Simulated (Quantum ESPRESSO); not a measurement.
# CdS (Hawleyite): modes at Γ and the response to a field

Which modes does CdS (Hawleyite) have at the zone centre?

Calculated with Quantum ESPRESSO 7.5; DFT LDA, scalar-relativistic, plane waves, GBRV ultrasoft pseudopotentials.

### Step 1. Starting point

The structure is cubic, space group F-43m (No. 216). Conventional cell: a = 5.833 Å, b = 5.833 Å, c = 5.833 Å, α = 90.00°, β = 90.00°, γ = 90.00°. Nearest to Cd lie 4 S at 2.53 Å. Nearest to S lie 4 Cd at 2.53 Å. Farther neighbours and most contacts between anions are not listed.

Coordinates:

```cif
data_structure
_symmetry_space_group_name_H-M 'F-43m'
_symmetry_Int_Tables_number 216
_cell_length_a 5.8330
_cell_length_b 5.8330
_cell_length_c 5.8330
_cell_angle_alpha 90.000
_cell_angle_beta 90.000
_cell_angle_gamma 90.000
_cell_volume 198.46
loop_
_atom_site_label
_atom_site_type_symbol
_atom_site_symmetry_multiplicity
_atom_site_Wyckoff_symbol
_atom_site_fract_x
_atom_site_fract_y
_atom_site_fract_z
_atom_site_occupancy
Cd1 Cd 4 a 0.00000 0.00000 0.00000 1
S1 S 4 d 0.25000 0.25000 0.75000 1
```

### Step 2. A probe with smearing

A cheap run with smearing and empty bands tells whether the crystal has a gap, which decides between fixed occupations and smearing later on.

The input, probe.in:

```
&CONTROL
  calculation = 'scf'
  prefix      = 'x'
  outdir      = './tmp'
  pseudo_dir  = './pseudo'
  tprnfor     = .true.
  tstress     = .true.
  verbosity   = 'high'
/
&SYSTEM
  ibrav       = 2
  celldm(1)   = 11.02277248
  nat         = 2
  ntyp        = 2
  ecutwfc     = 50.0
  ecutrho     = 400.0
  occupations = 'smearing'
  smearing    = 'gaussian'
  degauss     = 0.01
/
&ELECTRONS
  conv_thr         = 1.0d-07
  mixing_beta      = 0.7
  electron_maxstep = 100
/
ATOMIC_SPECIES
 Cd    112.4140  Cd.upf
 S      32.0600  S.upf
ATOMIC_POSITIONS crystal
 Cd     0.000000000   0.000000000   0.000000000
 S      0.250000000   0.250000000   0.250000000
K_POINTS automatic
 6 6 6 0 0 0
```

Command:

```
$ OMP_NUM_THREADS=1 mpirun -n 4 pw.x -nk 4 -in probe.in > probe.out
```

The program printed:

```text
[banners, grids, parts of the stress and lines that vanish by symmetry left out]
Program PWSCF v.7.5
     bravais-lattice index     =            2
     lattice parameter (alat)  =      11.0228  a.u.
[...]
kinetic-energy cutoff     =      50.0000  Ry
     charge density cutoff     =     400.0000  Ry
     scf convergence threshold =      1.0E-07
[...]
Exchange-correlation=  SLA  PZ   NOGX NOGC
                           (   1   1   0   0   0   0   0)
[...]
24 Sym. Ops. (no inversion) found
[...]
(     0          1          0      )
                  (     0          0          1      )
[...]
(  0.0000000  1.0000000  0.0000000 )
                  (  0.0000000  0.0000000  1.0000000 )
[...]
(     1          0         -1      )
                  (     0          0         -1      )
[...]
(  0.0000000  1.0000000  0.0000000 )
[...]
(    -1          0          1      )
                  (    -1          0          0      )
[...]
(  0.0000000  0.0000000  1.0000000 )
                  (  0.0000000 -1.0000000  0.0000000 )
[...]
number of k points=    16  Gaussian smearing, width (Ry)=  0.0100
[...]
End of self-consistent calculation
[...]
the Fermi energy is     5.7777 ev
!    total energy              =    -138.69755146 Ry
[...]
convergence has been achieved in   7 iterations
[...]
atom    1 type  1   force =     0.00000000    0.00000000    0.00000000
     atom    2 type  2   force =     0.00000000   -0.00000000    0.00000000
[...]
Total force =     0.000000     Total SCF correction =     0.000000
[...]
total   stress  (Ry/bohr**3)                   (kbar)     P=      -24.64
[...]
XML data file, charge density, pseudopotentials, collected wavefunctions

   JOB DONE.
```

It took 3.7 s on 4 MPI ranks of Arm Neoverse V2, shared host; 14 s of CPU time.

Read from the output:

* volume per atom: 24.81 Å³
* pressure: -2.464 GPa
* gap on the k-mesh: 0.8287 eV

A gap of 0.83 eV opens on this mesh, so the crystal is taken as an insulator; the start stands at -2.5 GPa.

### Step 3. Relaxation

The relaxation runs at a cutoff a fifth above that of the response, since stress converges more slowly with the basis than frequencies do. Forces and stress are brought to rest with tight thresholds.

The input, relax.in:

```
&CONTROL
  calculation   = 'vc-relax'
  prefix        = 'x'
  outdir        = './tmp'
  pseudo_dir    = './pseudo'
  tprnfor       = .true.
  tstress       = .true.
  forc_conv_thr = 2.0d-05
  etot_conv_thr = 1.0d-07
  nstep         = 40
/
&SYSTEM
  ibrav       = 2
  celldm(1)   = 11.02277248
  nat         = 2
  ntyp        = 2
  ecutwfc     = 60
  ecutrho     = 480.0
  occupations = 'fixed'
  nbnd        = 11
/
&ELECTRONS
  conv_thr         = 1.0d-11
  mixing_beta      = 0.7
  electron_maxstep = 100
/
&IONS
/
&CELL
  press_conv_thr = 0.2
/
ATOMIC_SPECIES
 Cd    112.4140  Cd.upf
 S      32.0600  S.upf
ATOMIC_POSITIONS crystal
 Cd     0.000000000   0.000000000   0.000000000
 S      0.250000000   0.250000000   0.250000000
K_POINTS automatic
 8 8 8 0 0 0
```

Command:

```
$ OMP_NUM_THREADS=1 mpirun -n 4 pw.x -nk 4 -in relax.in > relax.out
```

The program printed:

```text
[banners, grids, parts of the stress and lines that vanish by symmetry left out]
[banner, memory and clock lines left out]
Program PWSCF v.7.5

[...]
kinetic-energy cutoff     =      60.0000  Ry
     charge density cutoff     =     480.0000  Ry
     scf convergence threshold =      1.0E-11
[...]
energy convergence thresh.=      1.0E-07
     force convergence thresh. =      2.0E-05
     press convergence thresh. =      2.0E-01
     Exchange-correlation=  SLA  PZ   NOGX NOGC
                           (   1   1   0   0   0   0   0)
[...]
24 Sym. Ops. (no inversion) found
[...]
number of k points=    29
[...]
c_bands:  2 eigenvalues not converged
[...]
End of self-consistent calculation
[...]
highest occupied, lowest unoccupied level (ev):     5.3479    6.1799
!    total energy              =    -138.70184968 Ry
[...]
convergence has been achieved in  10 iterations
[...]
atom    1 type  1   force =     0.00000000    0.00000000    0.00000000
     atom    2 type  2   force =     0.00000000    0.00000000    0.00000000
     Total force =     0.000000     Total SCF correction =     0.000000
[...]
total   stress  (Ry/bohr**3)                   (kbar)     P=      -27.88
[...]
number of bfgs steps    =   0
[...]
CELL_PARAMETERS (alat= 11.02277248)
[...]
ATOMIC_POSITIONS (crystal)
Cd               0.0000000000        0.0000000000        0.0000000000
S                0.2500000000        0.2500000000        0.2500000000
[...]
New effective cutoffs (rho, wfc):  484.16   60.56
[...]
End of self-consistent calculation
[...]
highest occupied, lowest unoccupied level (ev):     5.5344    6.3956
!    total energy              =    -138.70260394 Ry
[...]
convergence has been achieved in   7 iterations
[...]
atom    1 type  1   force =    -0.00000000    0.00000000   -0.00000000
     atom    2 type  2   force =     0.00000000   -0.00000000    0.00000000
     Total force =     0.000000     Total SCF correction =     0.000000
[...]
total   stress  (Ry/bohr**3)                   (kbar)     P=      -19.14
[...]
number of bfgs steps    =   1
[...]
CELL_PARAMETERS (alat= 11.02277248)
[...]
ATOMIC_POSITIONS (crystal)
Cd              -0.0000000000       -0.0000000000        0.0000000000
S                0.2500000000        0.2500000000        0.2500000000
[...]
New effective cutoffs (rho, wfc):  491.15   61.44
[...]
End of self-consistent calculation
[...]
highest occupied, lowest unoccupied level (ev):     5.8223    6.7270
!    total energy              =    -138.70317661 Ry
[...]
convergence has been achieved in  10 iterations
[...]
atom    1 type  1   force =     0.00000000    0.00000000   -0.00000000
     atom    2 type  2   force =     0.00000000   -0.00000000   -0.00000000
     Total force =     0.000000     Total SCF correction =     0.000000
[...]
total   stress  (Ry/bohr**3)                   (kbar)     P=       -4.71
[...]
number of bfgs steps    =   2
[...]
CELL_PARAMETERS (alat= 11.02277248)
[...]
ATOMIC_POSITIONS (crystal)
[...]
New effective cutoffs (rho, wfc):  493.43   61.72
[...]
End of self-consistent calculation
[...]
highest occupied, lowest unoccupied level (ev):     5.9167    6.8352
!    total energy              =    -138.70321065 Ry
[...]
convergence has been achieved in   8 iterations
[...]
atom    1 type  1   force =     0.00000000   -0.00000000    0.00000000
     atom    2 type  2   force =    -0.00000000   -0.00000000   -0.00000000
     Total force =     0.000000     Total SCF correction =     0.000000
[...]
total   stress  (Ry/bohr**3)                   (kbar)     P=        0.26
[...]
number of bfgs steps    =   3
[...]
CELL_PARAMETERS (alat= 11.02277248)
[...]
ATOMIC_POSITIONS (crystal)
[...]
New effective cutoffs (rho, wfc):  493.31   61.71
[...]
End of self-consistent calculation
[...]
highest occupied, lowest unoccupied level (ev):     5.9118    6.8296
!    total energy              =    -138.70321074 Ry
[...]
convergence has been achieved in   5 iterations
[...]
atom    1 type  1   force =    -0.00000000    0.00000000   -0.00000000
     atom    2 type  2   force =     0.00000000   -0.00000000    0.00000000
     Total force =     0.000000     Total SCF correction =     0.000000
[...]
total   stress  (Ry/bohr**3)                   (kbar)     P=       -0.00
[...]
bfgs converged in   5 scf cycles and   4 bfgs steps
[...]
End of BFGS Geometry Optimization
     Final enthalpy           =    -138.7032107445 Ry
     File ./tmp/x.bfgs deleted, as requested
[...]
CELL_PARAMETERS (alat= 11.02277248)
[...]
ATOMIC_POSITIONS (crystal)
Cd              -0.0000000000       -0.0000000000        0.0000000000
S                0.2500000000        0.2500000000        0.2500000000
[...]
Final scf calculation at the relaxed structure.
[...]
kinetic-energy cutoff     =      60.0000  Ry
     charge density cutoff     =     480.0000  Ry
     scf convergence threshold =      1.0E-13
[...]
press convergence thresh. =      2.0E-01
     Exchange-correlation=  SLA  PZ   NOGX NOGC
                           (   1   1   0   0   0   0   0)
[...]
24 Sym. Ops. (no inversion) found
[...]
number of k points=    29
[...]
c_bands:  1 eigenvalues not converged
     c_bands:  1 eigenvalues not converged
     c_bands:  1 eigenvalues not converged
[...]
End of self-consistent calculation
[...]
highest occupied, lowest unoccupied level (ev):     5.9119    6.8296
!    total energy              =    -138.70260555 Ry
[...]
convergence has been achieved in  22 iterations
[...]
atom    1 type  1   force =     0.00000000    0.00000000    0.00000000
     atom    2 type  2   force =    -0.00000000   -0.00000000   -0.00000000
     Total force =     0.000000     Total SCF correction =     0.000000
[...]
total   stress  (Ry/bohr**3)                   (kbar)     P=       -1.00
[...]
XML data file, charge density, pseudopotentials, collected wavefunctions
```

It took 44 s on 4 MPI ranks; 2.9 min of CPU time.

Relaxation path:

| step | energy less that of the first step (eV) | largest force (eV/Å) | pressure (GPa) | volume (Å³) |
| --- | --- | --- | --- | --- |
| 1 | 0.0000 | 0.0000 | -2.79 | 49.62 |
| 2 | -0.0103 | 0.0000 | -1.91 | 48.91 |
| 3 | -0.0181 | 0.0000 | -0.47 | 47.87 |
| 4 | -0.0185 | 0.0000 | 0.03 | 47.54 |
| 5 | -0.0185 | 0.0000 | 0.00 | 47.56 |
| 6 | -0.0103 | 0.0000 | -0.10 | 47.56 |

| conventional cell, symmetrised | before | after | change |
| --- | --- | --- | --- |
| a (Å) | 5.833 | 5.751 | -1.4 % |
| b (Å) | 5.833 | 5.751 | -1.4 % |
| c (Å) | 5.833 | 5.751 | -1.4 % |
| volume (Å³/atom) | 24.81 | 23.78 | -4.1 % |

Final coordinates:

```
CELL_PARAMETERS angstrom
-2.87565 0.00000 2.87565
0.00000 2.87565 2.87565
-2.87565 2.87565 0.00000
ATOMIC_POSITIONS crystal
Cd 0.00000 0.00000 0.00000
S 0.25000 0.25000 0.25000
```

The last row of the table of steps is pw.x's closing run on a basis chosen anew for the final cell, so its energy can jump.

Numbers from this step:

```yaml
volume_per_atom: 23.78 Å³
pressure: -0.1000 GPa
gap_on_the_k_mesh: 0.9177 eV
```

The volume changes by -4.1 % from the cell with which this run began.

### Step 4. Relaxing the cell and atoms

A variable-cell run keeps the plane waves of its start, so its end shows a stress on a fresh basis; a second run from that cell removes it.

relax.in: that of step 3 with these lines changed.

```diff
@@ -13,3 +13,3 @@
   ibrav       = 2
-  celldm(1)   = 11.02277248
+  celldm(1)   = 10.86836319
   nat         = 2
```

The program printed:

```text
[banners, grids, parts of the stress and lines that vanish by symmetry left out]
[banner, memory and clock lines left out]
Program PWSCF v.7.5

[...]
kinetic-energy cutoff     =      60.0000  Ry
     charge density cutoff     =     480.0000  Ry
     scf convergence threshold =      1.0E-11
[...]
energy convergence thresh.=      1.0E-07
     force convergence thresh. =      2.0E-05
     press convergence thresh. =      2.0E-01
     Exchange-correlation=  SLA  PZ   NOGX NOGC
                           (   1   1   0   0   0   0   0)
[...]
24 Sym. Ops. (no inversion) found
[...]
number of k points=    29
[...]
End of self-consistent calculation
[...]
highest occupied, lowest unoccupied level (ev):     5.9118    6.8296
!    total energy              =    -138.70260555 Ry
[...]
convergence has been achieved in  11 iterations
[...]
atom    1 type  1   force =     0.00000000   -0.00000000    0.00000000
     atom    2 type  2   force =    -0.00000000   -0.00000000   -0.00000000
     Total force =     0.000000     Total SCF correction =     0.000000
[...]
total   stress  (Ry/bohr**3)                   (kbar)     P=       -1.01
[...]
number of bfgs steps    =   0
[...]
CELL_PARAMETERS (alat= 10.86836319)
[...]
ATOMIC_POSITIONS (crystal)
Cd               0.0000000000       -0.0000000000       -0.0000000000
S                0.2500000000        0.2500000000        0.2500000000
[...]
New effective cutoffs (rho, wfc):  479.77   60.01
[...]
End of self-consistent calculation
[...]
highest occupied, lowest unoccupied level (ev):     5.9189    6.8376
!    total energy              =    -138.70260646 Ry
[...]
convergence has been achieved in   4 iterations
[...]
atom    1 type  1   force =    -0.00000000    0.00000000    0.00000000
     atom    2 type  2   force =    -0.00000000   -0.00000000    0.00000000
     Total force =     0.000000     Total SCF correction =     0.000000
[...]
total   stress  (Ry/bohr**3)                   (kbar)     P=       -0.65
[...]
number of bfgs steps    =   1
[...]
CELL_PARAMETERS (alat= 10.86836319)
[...]
ATOMIC_POSITIONS (crystal)
Cd               0.0000000000        0.0000000000       -0.0000000000
S                0.2500000000        0.2500000000        0.2500000000
[...]
New effective cutoffs (rho, wfc):  480.02   60.04
[...]
End of self-consistent calculation
[...]
highest occupied, lowest unoccupied level (ev):     5.9295    6.8497
!    total energy              =    -138.70260705 Ry
[...]
convergence has been achieved in   7 iterations
[...]
atom    1 type  1   force =     0.00000000   -0.00000000    0.00000000
     atom    2 type  2   force =    -0.00000000   -0.00000000    0.00000000
     Total force =     0.000000     Total SCF correction =     0.000000
[...]
total   stress  (Ry/bohr**3)                   (kbar)     P=       -0.07
[...]
number of bfgs steps    =   2
[...]
CELL_PARAMETERS (alat= 10.86836319)
[...]
ATOMIC_POSITIONS (crystal)
Cd               0.0000000000        0.0000000000       -0.0000000000
S                0.2500000000        0.2500000000        0.2500000000
[...]
New effective cutoffs (rho, wfc):  480.05   60.05
[...]
End of self-consistent calculation
[...]
highest occupied, lowest unoccupied level (ev):     5.9308    6.8512
!    total energy              =    -138.70260706 Ry
[...]
convergence has been achieved in   5 iterations
[...]
atom    1 type  1   force =    -0.00000000   -0.00000000   -0.00000000
     atom    2 type  2   force =     0.00000000   -0.00000000   -0.00000000
     Total force =     0.000000     Total SCF correction =     0.000000
[...]
total   stress  (Ry/bohr**3)                   (kbar)     P=       -0.00
[...]
bfgs converged in   4 scf cycles and   3 bfgs steps
[...]
End of BFGS Geometry Optimization
     Final enthalpy           =    -138.7026070595 Ry
     File ./tmp/x.bfgs deleted, as requested
[...]
CELL_PARAMETERS (alat= 10.86836319)
[...]
ATOMIC_POSITIONS (crystal)
Cd               0.0000000000        0.0000000000       -0.0000000000
S                0.2500000000        0.2500000000        0.2500000000
[...]
Final scf calculation at the relaxed structure.
[...]
kinetic-energy cutoff     =      60.0000  Ry
     charge density cutoff     =     480.0000  Ry
     scf convergence threshold =      1.0E-13
[...]
press convergence thresh. =      2.0E-01
     Exchange-correlation=  SLA  PZ   NOGX NOGC
                           (   1   1   0   0   0   0   0)
[...]
24 Sym. Ops. (no inversion) found
[...]
number of k points=    29
[...]
c_bands:  1 eigenvalues not converged
     c_bands:  1 eigenvalues not converged
     c_bands:  1 eigenvalues not converged
[...]
c_bands:  5 eigenvalues not converged
[...]
End of self-consistent calculation
[...]
highest occupied, lowest unoccupied level (ev):     5.9308    6.8512
!    total energy              =    -138.70258552 Ry
[...]
convergence has been achieved in  19 iterations
[...]
atom    1 type  1   force =     0.00000000    0.00000000   -0.00000000
     atom    2 type  2   force =     0.00000000    0.00000000   -0.00000000
     Total force =     0.000000     Total SCF correction =     0.000000
[...]
total   stress  (Ry/bohr**3)                   (kbar)     P=       -0.03
[...]
XML data file, charge density, pseudopotentials, collected wavefunctions
```

It took 35 s on 4 MPI ranks.

Little changed from the start: no atom moved by 0.005 Å and no cell edge by 0.1 %.

The last row of the table of steps is pw.x's closing run on a basis chosen anew for the final cell, so its energy can jump.

This step gave:

- volume per atom: 23.75 Å³
- pressure: -0.003000 GPa
- gap on the k-mesh: 0.9204 eV

### Step 5. Ground state

Perturbation theory inherits every error of the wavefunctions, so the threshold is set near the limit of the arithmetic. With a gap, occupations are fixed, which also allows the response to an electric field.

The input, scf.in:

```
&CONTROL
  calculation = 'scf'
  prefix      = 'x'
  outdir      = './tmp'
  pseudo_dir  = './pseudo'
  tprnfor     = .true.
  tstress     = .true.
/
&SYSTEM
  ibrav       = 2
  celldm(1)   = 10.86335611
  nat         = 2
  ntyp        = 2
  ecutwfc     = 50.0
  ecutrho     = 400.0
  occupations = 'fixed'
  nbnd        = 11
/
&ELECTRONS
  conv_thr         = 1.0d-12
  mixing_beta      = 0.7
  electron_maxstep = 100
/
ATOMIC_SPECIES
 Cd    112.4140  Cd.upf
 S      32.0600  S.upf
ATOMIC_POSITIONS crystal
 Cd     0.000000000   0.000000000   0.000000000
 S      0.250000000   0.250000000   0.250000000
K_POINTS automatic
 8 8 8 0 0 0
```

Command:

```
$ OMP_NUM_THREADS=1 mpirun -n 4 pw.x -nk 4 -in scf.in > scf.out
```

The program printed:

```text
[banners, grids, parts of the stress and lines that vanish by symmetry left out]
[banner, memory and clock lines left out]
Program PWSCF v.7.5

[...]
kinetic-energy cutoff     =      50.0000  Ry
     charge density cutoff     =     400.0000  Ry
     scf convergence threshold =      1.0E-12
[...]
Exchange-correlation=  SLA  PZ   NOGX NOGC
                           (   1   1   0   0   0   0   0)
[...]
24 Sym. Ops. (no inversion) found
[...]
number of k points=    29
[...]
c_bands:  1 eigenvalues not converged
[...]
End of self-consistent calculation
[...]
highest occupied, lowest unoccupied level (ev):     5.9312    6.8507
!    total energy              =    -138.69850011 Ry
[...]
convergence has been achieved in  13 iterations
[...]
atom    1 type  1   force =     0.00000000   -0.00000000    0.00000000
     atom    2 type  2   force =     0.00000000    0.00000000    0.00000000
     Total force =     0.000000     Total SCF correction =     0.000000
[...]
total   stress  (Ry/bohr**3)                   (kbar)     P=        2.93
[...]
XML data file, charge density, pseudopotentials, collected wavefunctions
```

The job ended after 7.2 s (4 MPI ranks; 28 s of CPU time).

Numbers from this step:

```yaml
pressure: 0.2930 GPa
gap_on_the_k_mesh: 0.9195 eV
```

The cell stands at 0.29 GPa, close enough for stiff modes, while soft ones can move.

(Continued in part 2 of 2.)

[Host names and launcher messages were left out of these logs when they were recorded.]

[Logs are printed without paths, hosts, clocks, repeated set-up lines and the standing remarks that a program may print on its own settings, such as how far it seeks lower states.]

[Hosts, paths, dates, database ids (printed as entryN), source tags and the programs' standing remarks are cut or masked in the printed files.]
